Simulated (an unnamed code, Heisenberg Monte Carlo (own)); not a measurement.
**RbFeF3: the spin model worked by hand**

Task: from a short table of exchange couplings for RbFeF3, derive the molecular field and what follows from it.

Program: the unnamed code. Level of theory: PBEsol with U = 4.5 eV on Fe d; plane-wave spin-polarised DFT, collinear, PAW, exchange couplings from one run's states; PAW set soft_1. Results are calculated unless marked as measured.

In doubt: couplings from runs with rigid moments are approximate, which bears on exchange couplings and what follows from them.

**1. The starting structure**

Symmetry: Pm-3m, No. 221, cubic system. The conventional cell has a = 4.221 Å, b = 4.221 Å, c = 4.221 Å, α = 90.00°, β = 90.00°, γ = 90.00°. Nearest to Rb lie 12 F at 2.98 Å. Fe has 6 F at 2.11 Å nearest. Nearest to F lie 2 Fe at 2.11 Å and 4 Rb at 2.98 Å. Farther neighbours and most contacts between anions are not listed.

**2. Given**

input.yaml

```yaml
crystal:
  lattice:
    - [8.44139, 0.0, 0.0]
    - [4.220695, 4.220695, 0.0]
    - [4.220695, 0.0, 4.220695]
  atoms:
    - { symbol: Rb, position: [0.0, 0.0, 0.0] }
    - { symbol: Rb, position: [0.5, 0.0, 0.0] }
    - { symbol: Fe, position: [0.75, 0.5, 0.5], spin: 3.5 }
    - { symbol: Fe, position: [0.25, 0.5, 0.5], spin: -3.5 }
    - { symbol: F, position: [0.5, 0.5, 0.5] }
    - { symbol: F, position: [0.0, 0.5, 0.5] }
    - { symbol: F, position: [0.0, 0.0, 0.5] }
    - { symbol: F, position: [0.5, 0.0, 0.5] }
    - { symbol: F, position: [0.0, 0.5, 0.0] }
    - { symbol: F, position: [0.5, 0.5, 0.0] }
magnetization:
  spin_polarized: true
kpoints:
  mp_grid: { grid: [3, 6, 6] }
  band_path:
    path:
      - [0.0, 0.0, 0.0]
      - [0.0, 0.5, 0.0]
      - [0.25, 0.625, 0.25]
      - [0.75, 0.75, 0.375]
      - [0.0, 0.0, 0.0]
      - [0.5, 0.5, 0.5]
      - [0.5, 0.75, 0.25]
    npoints: 11
hamiltonian:
  xc: pbesol
  hubbard:
    sites: [{ species: Fe, l: d, u_eff: 4.5, starting_ns: occupation_matrices }]
    projectors: ortho-atomic
  pseudopotentials: { kind: paw, paw: { folder: soft_1 }, xc_functional: pbe }
scf:
  occupations: { method: fermi_dirac, width: 0.05 }
  lower_state_search: "off"
output:
  write_bands: true
  eigenstates:
    nscf_kmesh: { grid: [3, 6, 6] }
    top_band: c92
    exchange_couplings: { magnetic: [{ species: Fe }] }
checkpoint:
  read: ground.run
```

Started as:

```
$ dft run input.yaml --threads 4 --pin off --max-ram 8192MiB --backend cpu --events-out ev --progress --plain --runs-dir out
```

Numbers of over 12 decimals in the logs are rounded to 6 here.

What it wrote:

```text
[...]
k-point 0 ↑: bands = [... 42 lower, 3.3791, 3.8018, 4.1626, 5.5781, 9.1465, 9.6526, 9.7809, 10.4719, ... 10 higher]
  k-point 1 ↑: bands = [... 42 lower, 3.5080, 3.8183, 4.1598, 5.5679, 9.5835, 9.6791, 9.7867, 10.3919, ... 10 higher]
  k-point 2 ↑: bands = [... 42 lower, 3.6060, 3.6716, 4.1182, 5.5652, 9.6505, 9.8064, 10.0091, 10.9409, ... 10 higher]
  k-point 39 ↓: bands = [... 42 lower, 3.7351, 3.7780, 4.1096, 5.5686, 9.6236, 9.8081, 10.1650, 10.9333, ... 10 higher]
Occupation matrices written to <dir>
[key lines of the parts left out:]
SCF converged after 11 iterations
Magnetization: 0.0000 μB (46.0000 up, 46.0000 down)
Free energy (F): -20138.679857 eV
Fermi energy:    7.467746 eV
```

Elapsed: 5.1 min, on 4 threads of Arm Neoverse V1, shared host; peak memory 1.9 GiB; 20 min of CPU time.

This run about the antiferromagnetic state, at constrained moments, gave the couplings below. The convention is E = −Σ J_ij e_i·e_j over ordered pairs of unit vectors, so every pair counts twice and J > 0 favours parallel moments. The Fe atoms that carry the moments see the same couplings, so one of them stands for all; s is +1 for neighbours whose moment is parallel in this state and −1 for opposed ones.

| distance (Å) | neighbours z | s | J (meV) |
| --- | --- | --- | --- |
| 4.22 | 6 | -1 | -2.61 |
| 5.97 | 4 | +1 | -0.0282 |
| 5.97 | 8 | +1 | -0.035 |

Shells beyond 5.97 Å are left out: from this cut on the running sum stays, over the next shells, within 2.5 % of the sum out to 10.3 Å, so closeness to the program's value is partly built in; the exercise shows the formula.

**3. The molecular field**

In mean field each spin sees h = 2 J₀ m along its own direction, with J₀ = Σ z s J (the 2 comes from counting each pair twice). For classical unit spins m = coth x − 1/x with x = h/k_BT, which is x/3 for small x, so order sets in at k_BT = 2 J₀/3.

| distance (Å) | z × s × J | term (meV) | running J₀ (meV) | 2 J₀/3k_B (K) |
| --- | --- | --- | --- | --- |
| 4.22 | 6 × (-1) × (-2.61) | 15.7 | 15.7 | 121 |
| 5.97 | 4 × (+1) × (-0.0282) | -0.113 | 15.5 | 120 |
| 5.97 | 8 × (+1) × (-0.035) | -0.28 | 15.3 | 118 |

With k_B = 0.08617 meV/K: T = 2 × 15.27 / (3 × 0.08617) = 118 K. The program, summing all shells, gives 119 K.

**4. Energies of other orders**

The energy of a collinear order is −Σ z s J a spin, with the signs s of that order. Summed by program over every pair out to 10.3 Å, against the free energies of self-consistent runs at a smearing of 0.05 eV (meV a magnetic atom, above «antiferro q=(1/2,1/2,1/2) +−»; q in fractions of the reciprocal vectors of the smallest cell):

| typed order | from the couplings | self-consistent | largest moment (μB) |
| --- | --- | --- | --- |
| antiferro q=(0,1/2,1/2) +− | 9.90 | 9.49 | 3.48 |
| antiferro q=(0,0,1/2) +− | 20.3 | 20.1 | 3.49 |
| ferro + | 31.3 | 31.3 | 3.50 |

**5. What came out**

```yaml
j0_from_the_table: 15.3 meV
mean_field_temperature_by_hand: 118 K
mean_field_temperature_of_the_program: 119 K
```

What this shows: The table gives J₀ = 15.3 meV and a mean-field temperature of 118 K, 0.38 % from the program's value. Summed by distance, the neighbours at 4.22 Å support the order most, with 15.7 meV. The couplings miss the energies of the other orders by up to 4 %; leaving out the last 1 Å of pairs moves the sums by under 0.01 meV. Fluctuations lower the estimate: 77.6 K by Tyablikov, 80.8 K by Monte Carlo (own code), smoothed heat-capacity peak and 88.8 K by its susceptibility peak, against 119 K in mean field.

What this leaves open: In sibling runs with other settings (the kind of rotation, the Hubbard U and strain; 1 of 12 at rigid moments) the mean-field temperature, where this order stays the lowest by its couplings, runs from 64.5 to 201 K; it is not, or not firmly, in 1 (U = 0). This exercise is set only for crystals whose listed pairs give the program's mean-field value within 4 %, so that agreement is no test of the method. Temperatures are for classical spins of fixed length. The cell is a computed entry of a database, at its computed volume; whether it is the phase that this substance takes at low temperature was not checked, so the results belong to this structure alone. The program's own search for lower states was off in the run that this rests on.

[Logs and program files are shortened in this print: banners, set-up blocks, solver, clock and traceback lines can be left out without a mark of their own.]

[Logs are printed without paths, hosts, clocks, repeated set-up lines and the standing remarks that a program may print on its own settings, such as how far it seeks lower states.]

[Hosts, paths, dates, database ids (printed as entryN), source tags and the programs' standing remarks are cut or masked in the printed files.]

[Where a cell is said to come from a database of computed structures, the database is the Materials Project.]
